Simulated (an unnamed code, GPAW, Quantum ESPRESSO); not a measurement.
# Bands by layer and vacuum level of monolayer H-WTe2, part 3 of 9

Wanted: the bands by layer, the work function or ionisation potential, and valence spectra of monolayer H-WTe2.

unnamed code, Quantum ESPRESSO 7.5 and GPAW 26.7.0; DFT, LDA, plane-wave PAW, default files, scalar-relativistic (the session's first sound run).

So far, gap on the k-mesh (eV): step 2 (the crystal that the slab is cut from) 1.01.

## 5. With spin–orbit coupling

This step: DFT, LDA, plane-wave PAW, default files, with spin-orbit coupling (unnamed code).

Spin–orbit coupling splits and shifts levels of heavy atoms, so the bands are solved again with spinors.

File input.yaml:

```yaml
crystal:
  lattice:
    - [3.5605951588, 3.0e-10, 0.0]
    - [-1.7802975797, 3.08356586, 0.0]
    - [0.0, 0.0, 18.586573576]
  atoms:
    - { symbol: Te, position: [0.3333333333, 0.6666666667, 0.5945930956] }
    - { symbol: W, position: [0.0, 0.0, 0.5] }
    - { symbol: Te, position: [0.3333333333, 0.6666666667, 0.4054069044] }
kpoints:
  mp_grid: { grid: [12, 12, 1] }
  band_path:
    path:
      - [0.3333333333333, 0.3333333333333, 0.0]
      - [0.0, 0.0, 0.0]
      - [0.5, 0.0, 0.0]
      - [0.3333333333333, 0.3333333333333, 0.0]
    npoints: 20
scf:
  occupations: { method: fermi_dirac, width: 0.02 }
  n_extra_bands: 16
hamiltonian:
  xc: lda
  pseudopotentials: { kind: paw_fr }
output:
  forces: true
  write_potential: true
  volumetric_format: []
  fatbands: true
magnetization:
  noncollinear: true
  spin_orbit: true
```

Run with:

```bash
> dft run input.yaml --threads 4 --pin off --max-ram 12288MiB --backend cpu --events-out ev --progress --plain --runs-dir out
```

Numbers of over 12 decimals in the logs are rounded to 6 here.

Log:

```text
[...]
non-collinear run that drives no moment, with spin-orbit: no starting moment large enough to seed its density (crystal.atoms[].spin), no starting occupations that ask for one, no magnetisation constraint and no magnetic field, so the semilocal B_xc is pinned to zero
Crystal: 3 atoms, lattice volume = 204.068 Å³
Basis set: ecut = 420 eV, 3945 PW (Γ)
Bands: 62, of which v1, the nominal top of the filled ones, is band 46 counted from 1 (45 counted from 0)
Symmetry: 12 space group operations + 12 with time reversal
[...]
k-points: 19 of 144 (time reversal used)
Projection manifold: j_resolved (fully-relativistic pseudo-atomic orbitals)
[...]
SCF iter   1: F=—  HF=-23813.636084 eV  |F-HF|=—  |Δ(HF+E_count)|=         —  Δρ=1.82e-2  dr2=2.45e0  dr2_m=0.00e0 (ungated)  ethr=3.10e-3  |M|=0.00e0 ∫|m|=0.00e0 μB  |m|>n=0.0e0 m-floor=0.0e0 τ_xc=0.0e0  β_m=0.30  ⟨swp⟩=10.7  Hψ=6841  notcnv=0  defer=42
[...]
spin=Noncollinear: Resta preconditioning applied to the charge; magnetization (m_x, m_y, m_z) channels mix plain (no charge-response kernel on spin).
SCF iter   2: F=—  HF=-23813.274447 eV  |F-HF|=—  |Δ(HF+E_count)|=   3.62e-1  Δρ=1.29e-2  dr2=3.51e-1  dr2_m=0.00e0 (ungated)  ethr=3.10e-3  |M|=0.00e0 ∫|m|=0.00e0 μB  |m|>n=0.0e0 m-floor=0.0e0 τ_xc=0.0e0  β_m=0.34  ⟨swp⟩=2.7  Hψ=1586  notcnv=0  defer=182
[...]
SCF iter   9: F=-23813.154801 eV  HF=-23813.154801 eV  |F-HF|=4.04e-8  |Δ(HF+E_count)|=   1.13e-7  Δρ=1.62e-6  dr2=4.59e-8  dr2_m=0.00e0 (ungated)  ethr=2.17e-10  |M|=0.00e0 ∫|m|=0.00e0 μB  |m|>n=0.0e0 m-floor=0.0e0 τ_xc=0.0e0  ⟨swp⟩=21.5  Hψ=10651  notcnv=0
SCF 1 converged in 9 iterations: F = -23813.154801 eV  dr2 = 4.59e-8
[...]
SCF converged after 9 iterations
Magnetization: |M| = 0.0000 μB,  M = (+0.0000, +0.0000, +0.0000) μB
Absolute magnetization: 0.0000 μB (∫|m|)
  site 0: m = (+0.0000, +0.0000, +0.0000) μB, |m| = 0.0000 μB  (R = 1.12 Å)
  site 1: m = (+0.0000, +0.0000, +0.0000) μB, |m| = 0.0000 μB  (R = 1.12 Å)
  site 2: m = (+0.0000, +0.0000, +0.0000) μB, |m| = 0.0000 μB  (R = 1.12 Å)
Free energy (F): -23813.154801 eV
[...]
Internal energy: -23813.154801 eV  (E = F + TS)
E sigma→0 (E₀):  -23813.154801 eV
Fermi energy:    1.977379 eV
[...]
--- Forces (eV/Å), atoms counted from 1 ---
  atom   1  Te     0.00000000    -0.00000000     0.13369536
  atom   2  W      0.00000000     0.00000000     0.00000000
  atom   3  Te     0.00000000    -0.00000000    -0.13369536
  max |Σ_I F_I| component: 6.25e-17 eV/Å
--- Band table (eV; the first three rows and the last of 19) ---
  k-point 0: bands = [... 42 lower, 0.6148, 0.6148, 1.1657, 1.1657, 4.1242, 4.1242, 4.5836, 4.5836, ... 12 higher]
  k-point 1: bands = [... 42 lower, 0.5774, 0.5774, 1.1350, 1.1350, 3.9982, 3.9982, 4.2008, 4.2008, ... 12 higher]
  k-point 2: bands = [... 42 lower, 0.4783, 0.4783, 0.9746, 0.9746, 3.4888, 3.4888, 3.7549, 3.7549, ... 12 higher]
  k-point 18: bands = [... 42 lower, -0.4118, -0.3379, 1.1603, 1.6595, 2.2979, 2.3372, 3.6900, 3.6950, ... 12 higher]
```

It took 45 s on 4 threads of Intel Xeon Platinum 8488C (Sapphire Rapids), shared host; peak memory 1.4 GiB; 2.9 min of CPU time.

This step gave:

```yaml
free_energy: -23813.1548 eV
fermi_energy: 1.977 eV
gap_on_the_k_mesh: 0.6384 eV
gap_on_the_path: 0.6384 eV
least_direct_gap_on_the_path: 0.6384 eV
valence_top_on_path: 0 eV
ionisation_potential_upper_face: 4.777 eV
upper_vacuum_level_less_the_lowest_empty_level_kohn_sham_affinity: 4.139 eV
ionisation_potential_lower_face: 4.777 eV
```

The electronic bands at the labelled points (eV, zero at the valence-band maximum; v1 is the highest filled band, c1 the lowest empty one):

```tsv
point	v4	v3	v2	v1	c1	c2	c3	c4
K	-2.07	-2.00	-0.50	0.00	0.64	0.68	2.03	2.04
halfway	-1.46	-1.04	-0.93	-0.73	1.17	1.27	1.73	1.74
Γ	-1.04	-1.04	-0.49	-0.49	2.46	2.46	2.92	2.92
halfway	-1.33	-1.33	-1.01	-1.01	1.47	1.47	1.98	1.98
M	-1.22	-1.22	-0.76	-0.76	1.30	1.30	1.81	1.81
halfway	-1.88	-1.87	-0.77	-0.38	1.11	1.33	1.79	2.20
K	-2.07	-2.00	-0.50	0.00	0.64	0.68	2.03	2.04
```

The two runs compared:

```tsv
quantity	this run	base run	difference
ionisation potential, upper face (eV)	4.7771	5.0794	-0.302
upper vacuum level less the lowest empty level (Kohn–Sham affinity) (eV)	4.1387	4.1315	0.00720
gap on the k-mesh (eV)	0.63842	0.94793	-0.310
```

One result that differs is the gap on the k-mesh, 0.638 eV against 0.948 eV.

## 6. With PBEsol

This step: DFT, PBEsol, plane-wave PAW, default files, scalar-relativistic (unnamed code).

The run is repeated with PBEsol on the same cell, to see how much the levels hang on the functional.

File input.yaml:

```yaml
crystal:
  lattice:
    - [3.5605951588, 3.0e-10, 0.0]
    - [-1.7802975797, 3.08356586, 0.0]
    - [0.0, 0.0, 18.586573576]
  atoms:
    - { symbol: Te, position: [0.3333333333, 0.6666666667, 0.5945930956] }
    - { symbol: W, position: [0.0, 0.0, 0.5] }
    - { symbol: Te, position: [0.3333333333, 0.6666666667, 0.4054069044] }
kpoints:
  mp_grid: { grid: [12, 12, 1] }
scf:
  occupations: { method: fermi_dirac, width: 0.02 }
  n_extra_bands: 8
hamiltonian:
  xc: pbesol
  pseudopotentials: { kind: paw }
output:
  forces: true
  write_potential: true
  volumetric_format: []
  eigenstates:
    kpoints:
      - [0.33333333, 0.33333333, 0.0]
      - [0.31666667, 0.31666667, 0.0]
      - [0.3, 0.3, 0.0]
      - [0.28333333, 0.28333333, 0.0]
      - [0.26666667, 0.26666667, 0.0]
      - [0.25, 0.25, 0.0]
      # [... 40 more points ...]
      - [0.36666667, 0.26666667, 0.0]
      - [0.35, 0.3, 0.0]
    e_range: [-8.0, 6.0]
    unfold:
      supercell_matrix: [[1, 0, 0], [0, 1, 0], [0, 0, 1]]
      layers:
        axis: 3
        edges: [0.190198, 0.429055, 0.467719, 0.532281, 0.570944, 0.809802]
```

Log:

```text
[...]
Crystal: 3 atoms, lattice volume = 204.068 Å³
Basis set: ecut = 420 eV, 3945 PW (Γ), exchange–correlation on 48×48×250 points (8 copies of the dense FFT grid, shifted against one another)
Bands: 31, of which v1, the nominal top of the filled ones, is band 23 counted from 1 (22 counted from 0)
Symmetry: 12 space group operations
[...]
k-points: 19 of 144 (time reversal used)
[...]
SCF iter   1: F=—  HF=-24059.740140 eV  |F-HF|=—  |Δ(HF+E_count)|=         —  Δρ=3.03e-3  dr2=1.32e-2  ethr=1.77e-3  ⟨swp⟩=10.2  Hψ=3151  notcnv=0
[...]
SCF iter   7: F=-24059.744391 eV  HF=-24059.744391 eV  |F-HF|=7.56e-9  |Δ(HF+E_count)|=   1.22e-6  Δρ=3.07e-6  dr2=3.05e-8  ethr=2.17e-10  ⟨swp⟩=17.9  Hψ=5123  notcnv=0
SCF 1 converged in 7 iterations: F = -24059.744391 eV  dr2 = 3.05e-8
[...]
SCF converged after 7 iterations
Free energy (F): -24059.744391 eV
[...]
Internal energy: -24059.744391 eV  (E = F + TS)
E sigma→0 (E₀):  -24059.744391 eV
Fermi energy:    2.034472 eV
[...]
--- Forces (eV/Å), atoms counted from 1 ---
  atom   1  Te     0.00000000    -0.00000000     0.40979866
  atom   2  W      0.00000000     0.00000000     0.00000000
  atom   3  Te     0.00000000    -0.00000000    -0.40979866
  max |Σ_I F_I| component: 5.09e-17 eV/Å
--- Band table (eV; the first three rows and the last of 19) ---
  k-point 0: bands = [... 19 lower, -0.1821, 0.5481, 0.5481, 1.2155, 4.6817, 4.6817, 5.0271, 5.0271, ... 4 higher]
  k-point 1: bands = [... 19 lower, -0.3577, 0.4025, 0.6497, 1.1911, 4.3422, 4.4633, 4.8134, 4.8202, ... 4 higher]
  k-point 2: bands = [... 19 lower, -0.1224, 0.0522, 0.6177, 1.0520, 3.6994, 3.9602, 4.3518, 5.1092, ... 4 higher]
  k-point 18: bands = [... 19 lower, -1.6544, -1.5429, -0.1697, 1.5579, 2.5111, 3.8592, 4.4913, 6.0647, ... 4 higher]
```

Run time: 6.6 s. Hardware: 4 threads; peak memory 0.59 GiB; 25 s of CPU time.

This step gave:

| Property | Result |
| --- | --- |
| free energy | -24059.7444 eV |
| Fermi energy | 2.034 eV |
| gap on the k-mesh | 0.9532 eV |
| ionisation potential, upper face | 4.880 eV |
| upper vacuum level less the lowest empty level (Kohn–Sham affinity) | 3.926 eV |
| ionisation potential, lower face | 4.880 eV |

A(k,E), total over k along the path and E. Zero: valence-band maximum.

Values in eV⁻¹, 12 rows by 16 columns, each cell a mean:
```
0.1 0.1 0.5 1.0 1.1 1.8 3.4 2.4 1.2 1.0 0.8 1.8 1.8 2.7 0.9 0.1
1.8 1.5 1.0 1.2 2.2 2.4 1.0 1.7 2.7 1.8 1.0 0.2 0.7 0.6 2.0 1.9
0.2 1.5 1.9 2.0 1.0 0.1 0.0 0.1 0.5 1.2 1.9 2.0 1.8 1.6 1.2 0.2
1.0 0.1 0.1 0.1 0.1 0.1 0.1 0.1 0.1 0.1 0.1 0.1 0.1 0.1 0.1 1.0
0.9 1.1 1.0 0.7 1.1 1.1 1.3 1.1 1.0 0.4 0.1 0.4 0.8 1.0 1.0 1.0
0.2 0.9 1.2 1.5 1.4 2.1 2.0 2.1 2.0 3.0 2.9 2.5 1.9 1.2 0.5 0.2
0.9 0.2 0.8 1.3 2.0 2.6 2.7 2.8 1.9 1.1 1.0 1.1 1.1 1.1 0.9 1.0
1.8 2.3 1.4 1.6 1.3 0.3 0.1 0.1 1.2 1.2 0.3 0.3 0.6 1.1 2.0 1.9
1.1 1.4 2.0 1.3 0.2 0.0 0.0 0.0 0.0 0.8 1.8 1.6 1.0 0.8 0.9 1.1
2.1 1.7 1.1 0.9 1.0 0.6 0.1 0.3 1.1 0.9 0.9 0.7 0.9 0.9 1.1 2.1
0.1 0.1 0.0 0.0 0.0 0.5 0.8 0.8 0.1 0.0 0.0 0.7 0.9 1.0 0.9 0.1
0.0 0.0 0.0 0.0 0.0 0.0 0.0 0.0 0.0 0.0 0.0 0.0 0.0 0.0 0.0 0.0
```
Columns: k along the path (Å⁻¹) from 0 to 2.78; rows upwards: E (eV) from -7.22 to 3.96.

Peaks of A(k,E) at the labelled points: for each region the eleven nearest the zero at most, each over 6 % of that point's highest, and the highest may be left out; weight and spread sum the levels within three half widths or 0.3 eV, so near peaks share levels. Peaks of the spectral function, the first 40 of 76 rows:

```tsv
point	weight on	E (eV)	A (1/eV)	weight near the peak	rms spread of levels (eV)
K	total	-4.78	6.614	2	0.121
K	total	-4.1	6.461	1	0
K	total	-3.2	7.437	2	0.056
K	total	-3.1	7.497	2	0.056
K	total	-1.72	6.355	1	0
K	total	0	6.372	1	0
K	total	0.96	6.376	1	0
K	total	2.3	6.371	1	0
K	total	2.94	6.403	1	0
K	top	-4.78	1.633	0.528	0.12
K	top	-4.1	1.73	0.268	0
K	top	-3.2	2.032	0.635	0.055
K	top	-3.1	2.721	0.635	0.055
K	top	-1.72	1.656	0.261	0
K	top	0	0.609	0.095	0
K	top	2.3	1.545	0.244	0
K	top	2.94	0.605	0.093	0
K	middle	-4.78	1.014	0.238	0.115
K	middle	-4.1	1.188	0.184	0
K	middle	-3.2	2.243	0.388	0.031
K	middle	-1.72	1.325	0.208	0
K	middle	0	4.283	0.673	0
K	middle	0.96	4.244	0.667	0
K	middle	2.3	2.045	0.318	0
K	middle	2.94	4.118	0.646	0
Γ	total	-5.56	6.354	1	0
Γ	total	-2	12.89	3	0.122
Γ	total	-1.74	6.879	3	0.122
Γ	total	-1	12.64	2	0
Γ	total	-0.34	6.462	1	0
Γ	total	3.12	12.75	2	0
Γ	total	3.48	12.77	2	0
Γ	top	-5.56	1.511	0.238	0
Γ	top	-2	1.089	0.481	0.122
Γ	top	-1.74	2.078	0.481	0.122
Γ	top	-1	1.53	0.241	0
Γ	top	-0.34	1.108	0.172	0
Γ	top	3.12	3.764	0.59	0
Γ	top	3.48	4.024	0.631	0
Γ	middle	-5.56	2.427	0.382	0
```

From the valence-band maximum. The planar mean, electrostatic potential by z:

```tsv
z (Å)	planar mean, electrostatic potential (eV)
0.0	4.88
0.5	4.88
1.0	4.88
1.5	4.88
2.0	4.88
2.5	4.88
3.0	4.88
3.5	4.88
4.0	4.88
4.5	4.87
5.0	4.82
5.5	4.66
6.0	3.98
6.5	1.11
7.0	-3.01
7.5	0.226
8.0	-3.73
8.5	-5.84
9.0	-11.5
9.5	-12.4
10.0	-6.48
10.5	-4.42
11.0	0.277
11.5	-2.56
12.0	0.104
12.5	3.75
13.0	4.60
13.5	4.81
14.0	4.86
14.5	4.88
15.0	4.88
15.5	4.88
16.0	4.88
16.5	4.88
17.0	4.88
17.5	4.88
18.0	4.88
```

Levels are drawn here with a half width of 0.05 eV, so heights of A(k,E) don't compare between steps with other widths.

Side by side:

```tsv
quantity	this run	base run	difference
ionisation potential, upper face (eV)	4.8796	5.0794	-0.200
upper vacuum level less the lowest empty level (Kohn–Sham affinity) (eV)	3.9265	4.1315	-0.205
gap on the k-mesh (eV)	0.95317	0.94793	0.00524
```

One result that differs is the upper vacuum level less the lowest empty level (Kohn–Sham affinity), 3.93 eV against 4.13 eV.

(Continued in part 4 of 9.)

[Logs are printed without paths, hosts, clocks, repeated set-up lines and the standing remarks that a program may print on its own settings, such as how far it seeks lower states.]

[Hosts, paths, dates, database ids (printed as entryN), source tags and the programs' standing remarks are cut or masked in the printed files.]

[Maps of the electrostatic potential energy from the unnamed code leave out the sawtooth potential of an applied field or a dipole correction, so their vacuum need not be flat; work functions include it.]
